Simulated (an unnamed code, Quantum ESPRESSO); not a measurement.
# N (P6_3/mmc): what a setting does to the phonons, part 2 of 2

Wanted: convergence of the phonon frequencies of N (P6_3/mmc).

Quantum ESPRESSO 7.5; DFT LDA, scalar-relativistic, plane waves, PseudoDojo stringent norm-conserving pseudopotentials.

So far. Step 6 (Modes with the sum rule): The rule moves no optical mode by more than 0.1 cm⁻¹. Step 14 (The series together: tr2_ph): The modes lie up to 800.7 cm⁻¹ from the reference run of the series, and 0.05 cm⁻¹ in the run next to it. The relaxed cell has a = 3.515, c = 6.833 Å (conventional setting).

## (25) Response at one wavevector, k mesh 10×10×7

It starts from a fresh copy of the ground state of step 24.

Contents of ph.in:

```
phonons
&inputph
   prefix = 'x'
   outdir = './tmp'
   fildyn = 's.dyn'
   tr2_ph = 1.0d-18
/
0.499999999988 0.288675135095 0.257227304169
```

On the command line:

```sh
$ OMP_NUM_THREADS=1 mpirun -n 4 ph.x -nk 4 -in ph.in > ph.out
```

The highest mode lies at 2362.4 cm⁻¹, +0.0 from the run before, and the lowest at 50.7i cm⁻¹.

## (26) The series together: k divisions

No sum rule. Series, by row:

| k divisions (longest) | mode 1 (cm⁻¹) | mode 2 (cm⁻¹) | mode 3 (cm⁻¹) | mode 4 (cm⁻¹) | mode 5 (cm⁻¹) | mode 6 (cm⁻¹) | mode 7 (cm⁻¹) | mode 8 (cm⁻¹) | mode 9 (cm⁻¹) | mode 10 (cm⁻¹) | mode 11 (cm⁻¹) | mode 12 (cm⁻¹) | pressure (GPa) |
| --- | --- | --- | --- | --- | --- | --- | --- | --- | --- | --- | --- | --- | --- |
| 2 | -29.57 | -29.57 | 50.93 | 50.93 | 124.9 | 124.9 | 137.3 | 137.3 | 145.6 | 145.6 | 2356 | 2356 | 0.37 |
| 3 | -49.6 | -49.6 | 25.19 | 25.19 | 62.62 | 62.62 | 100.3 | 100.3 | 102.7 | 102.7 | 2362 | 2362 | 0.01 |
| 4 | -50.71 | -50.71 | 23.66 | 23.66 | 61.6 | 61.6 | 99.84 | 99.84 | 102.2 | 102.2 | 2362 | 2362 | 0 |
| 6 | -50.75 | -50.75 | 23.6 | 23.6 | 61.56 | 61.56 | 99.83 | 99.83 | 102.2 | 102.2 | 2362 | 2362 | 0 |
| 8 | -50.75 | -50.75 | 23.57 | 23.57 | 61.55 | 61.55 | 99.82 | 99.82 | 102.2 | 102.2 | 2362 | 2362 | 0 |
| 10 | -50.74 | -50.74 | 23.61 | 23.61 | 61.56 | 61.56 | 99.83 | 99.83 | 102.2 | 102.2 | 2362 | 2362 | 0 |

Shifts of the modes along the series. Frequency less that of the tightest run against k divisions:

| k divisions | mode 3 (cm⁻¹) | mode 5 (cm⁻¹) | mode 7 (cm⁻¹) | mode 9 (cm⁻¹) | mode 11 (cm⁻¹) |
| --- | --- | --- | --- | --- | --- |
| 2.00 | 27.3 | 63.3 | 37.5 | 43.4 | -6.61 |
| 3.00 | 1.58 | 1.06 | 0.52 | 0.45 | 0 |
| 4.00 | 0.05 | 0.04 | 0.01 | 0 | 0.01 |
| 6.00 | -0.01 | 0 | 0 | 0 | 0 |
| 8.00 | -0.04 | -0.01 | -0.01 | -0.01 | 0 |
| 10.00 | 0 | 0 | 0 | 0 | 0 |

The modes lie up to 63.3 cm⁻¹ from the reference run of the series, and 0.04 cm⁻¹ in the run next to it.

## (27) Cross-check with the unnamed code

The same cell goes through another code at the same cutoff. The potentials differ. Its k mesh is centred on Γ.

This step: DFT LDA, scalar-relativistic, plane waves, PseudoDojo norm-conserving pseudopotentials (unnamed code).

Contents of input.yaml:

```yaml
crystal:
  lattice:
    - [3.5154735651, 0.0, 0.0]
    - [-1.7577367849, 3.0444894124, 0.0]
    - [0.0, 0.0, 6.83339892]
  atoms:
    - { symbol: "N", position: [0.3333333333, 0.6666666667, 0.3303375014] }
    - { symbol: "N", position: [0.3333333333, 0.6666666667, 0.1696624986] }
    - { symbol: "N", position: [0.6666666667, 0.3333333333, 0.8303375014] }
    - { symbol: "N", position: [0.6666666667, 0.3333333333, 0.6696624986] }
kpoints:
  mp_grid: { grid: [6, 6, 4] }
hamiltonian:
  xc: lda
  pseudopotentials: { kind: nc, accuracy: standard }
scf:
  occupations: { method: fixed }
output:
  eigenvalues: true
phonons:
  method: dfpt
  dielectric: true
  rigid_motions: translations
```

On the command line:

```sh
$ dft run input.yaml --threads 4 --pin off --max-ram 8192MiB --backend cpu --events-out ev --progress --plain --runs-dir out
```

It took 11 s on 4 threads; peak memory 1 GiB.

Numbers from this step:

- sum-rule residual before enforcement: 3.30e-4 eV/Å²
- miss of the charge sum rule: 1.77e-5 e
- lowest optical zone-centre mode: -70.73 cm⁻¹

## (28) Side by side: QE PseudoDojo stringent and the unnamed code, PseudoDojo

Numbers from this step:

```
root-mean-square difference : 0.13 cm⁻¹
largest difference          : 0.24 cm⁻¹
```

Frequencies side by side, by row:

| q (reciprocal lattice) | mode | QE PseudoDojo stringent (cm⁻¹) | unnamed code, PseudoDojo (cm⁻¹) |
| --- | --- | --- | --- |
| 0 0 0 | 1 | -70.49 | -70.73 |
| 0 0 0 | 2 | -70.49 | -70.73 |
| 0 0 0 | 3 | 0 | 0 |
| 0 0 0 | 4 | 0 | 0 |
| 0 0 0 | 5 | 0 | 0 |
| 0 0 0 | 6 | 82.11 | 82.11 |
| 0 0 0 | 7 | 82.11 | 82.11 |
| 0 0 0 | 8 | 94.34 | 94.24 |
| 0 0 0 | 9 | 107.9 | 107.8 |
| 0 0 0 | 10 | 107.9 | 107.8 |
| 0 0 0 | 11 | 2363 | 2363 |
| 0 0 0 | 12 | 2365 | 2365 |

The two runs side by side. Further quantities:

| quantity | QE PseudoDojo stringent | unnamed code, PseudoDojo |
| --- | --- | --- |
| mean ε∞ | 1.789 | 1.789 |
| largest Born charge in size (e; the first before, the second after the charge sum rule) | 0 | 0 |
| summed IR intensity ((D/Å)²/amu) | 0 | 0 |

At the zone centre the largest difference (acoustic modes at Γ apart) is 0.01 % of the highest mode.

## (29) Results

| Property | Result |
| --- | --- |
| space group after relaxation | P6_3/mmc |
| volume per atom | 18.3 Å³ |
| gap on the k-mesh | 6.32 eV |
| highest optical zone-centre mode (no LO-TO term) | 2365 cm⁻¹ |
| lowest optical zone-centre mode | -70.5 cm⁻¹ |
| mean high-frequency dielectric constant | 1.79 |
| imaginary optical modes at the zone centre (no q mesh in this session from this program) | yes |
| shift between the two tightest values of tr2_ph | 0.050 cm⁻¹ |
| shift between the two tightest values of k divisions | 0.040 cm⁻¹ |
| largest difference from the unnamed code, PseudoDojo | 0.24 cm⁻¹ |

The step to the tightest k divisions moves no mode (acoustic ones at Γ apart) by more than 0.05 cm⁻¹, and from k divisions 4 on these modes hold within 1 cm⁻¹ of the tightest run. Over the series in k divisions the highest listed mode runs from 2355.8 to 2362.4 cm⁻¹. The step to the tightest tr2_ph moves no mode (acoustic ones at Γ apart) by more than 0.05 cm⁻¹, and from tr2_ph 1e-18 on these modes hold within 1 cm⁻¹ of the tightest run. Over the series in tr2_ph the highest listed mode runs from 2335.5 to 2362.4 cm⁻¹. At the LDA level the optical modes of N (P6_3/mmc) at the zone centre run from 70i to 2365 cm⁻¹, so the structure is a saddle point, with 2 modes beyond 10i cm⁻¹ there. The lowest mode is imaginary in every run of this series. The lowest mode is imaginary in every run of this series. Of the 9 optical modes, 4 are silent and 5 are Raman active alone. QE PseudoDojo stringent and the unnamed code, PseudoDojo agree to 0.24 cm⁻¹ (0.01 % of the highest mode compared) on all solved modes but the acoustic ones at Γ. These are harmonic frequencies at zero temperature: anharmonic shifts and linewidths and thermal expansion are left out. The structure comes from a database and need not be the phase that is stable at ambient conditions.

[Host names and launcher messages were left out of these logs when they were recorded.]

[Logs are printed without paths, hosts, clocks, repeated set-up lines and the standing remarks that a program may print on its own settings, such as how far it seeks lower states.]

[Hosts, paths, dates, database ids (printed as entryN), source tags and the programs' standing remarks are cut or masked in the printed files.]
